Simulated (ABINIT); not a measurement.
SiO2 (Ama2), treated twice.

```
Si O
1.0
     8.27706    0.00000    0.00000
     0.00000    4.40434    2.48102
     0.00000   -4.40434    2.48102
Si O
4 8
Direct
  0.93733 0.66867 0.34024
  0.43733 0.34024 0.66867
  0.56267 0.66867 0.34024
  0.06267 0.34024 0.66867
  0.00000 0.60342 0.60342
  0.54332 0.03193 0.46533
  0.25000 0.26123 0.57361
  0.45668 0.46533 0.03193
  0.75000 0.57361 0.26123
  0.04332 0.46533 0.03193
  0.50000 0.60342 0.60342
  0.95668 0.03193 0.46533
```

The cell and positions are those that the Materials Project relaxed with its own functionals (PBE, PBE+U or r2SCAN), kept fixed.

The first (ABINIT, G0W0 on LDA, norm-conserving files, 1×2×2 mesh, 95 bands, screening to 50.3 eV, Godby-Needs plasmon pole) moved the gap on the mesh from 5.63 eV to 8.88 eV.

Question: What gap does the second give (ABINIT, G0W0 on LDA, norm-conserving files, 1×2×2 mesh, 266 bands, screening to 120.8 eV, Godby-Needs plasmon pole)?

8.65 eV, that is −0.23 eV from the first. More bands and a higher cutoff deepen the correlation part, unequally for the two edges.

The 1×2×2 mesh is coarse for this cell, which bears on the long-range parts of exchange and screening.

Measured cost of this study's runs, whether or not they are used above (ABINIT, LDA, SiO2, 12 atoms, cutoff 36 Ha), on shared hosts:

| run | k-mesh | bands | screening cutoff | frequencies | hardware | wall time |
| --- | --- | --- | --- | --- | --- | --- |
| SCF | 2×4×4 | – | – | – | 8 MPI ranks of Arm Neoverse V2 | 78 s |
| states at fixed density | 1×2×2 | 588 | – | – | 3 MPI ranks × 2 threads of Arm Neoverse V2 | 6.6 min |
| screening | 1×2×2 | 95 | 1.9 Ha | plasmon pole | 8 MPI ranks of Arm Neoverse V2 | 18 s |
| G0W0 self-energy | 1×2×2 | 95 | 1.9 Ha | plasmon pole | 8 MPI ranks of Arm Neoverse V2 | 3.7 s |
| screening | 1×2×2 | 266 | 4.4 Ha | plasmon pole | 8 MPI ranks of Arm Neoverse V2 | 70 s |
| G0W0 self-energy | 1×2×2 | 266 | 4.4 Ha | plasmon pole | 8 MPI ranks of Arm Neoverse V2 | 19 s |

Each time is that of one step. Some steps read the files of earlier runs, which need not all be listed here.

[Paths, hosts, dates, memory and timing lines, banners, echoed tables and standing remarks are left out of the program output.]

[Logs are printed without paths, hosts, clocks, repeated set-up lines and the standing remarks that a program may print on its own settings, such as how far it seeks lower states.]

[Runs of the session that timed out or met a known fault of the program may be left out.]

[Hosts, paths, dates, database ids (printed as entryN), source tags and the programs' standing remarks are cut or masked in the printed files.]

[G0W0 gaps are taken among the corrected bands and points alone; a level outside them can change the order at an edge.]

[Where the unnamed code stands beside ABINIT at settings called matched, ABINIT's density can come from a denser mesh and the files from another edition; pairs whose starting gaps differed by over 0.03 eV were left out, so agreement reads better than it is.]
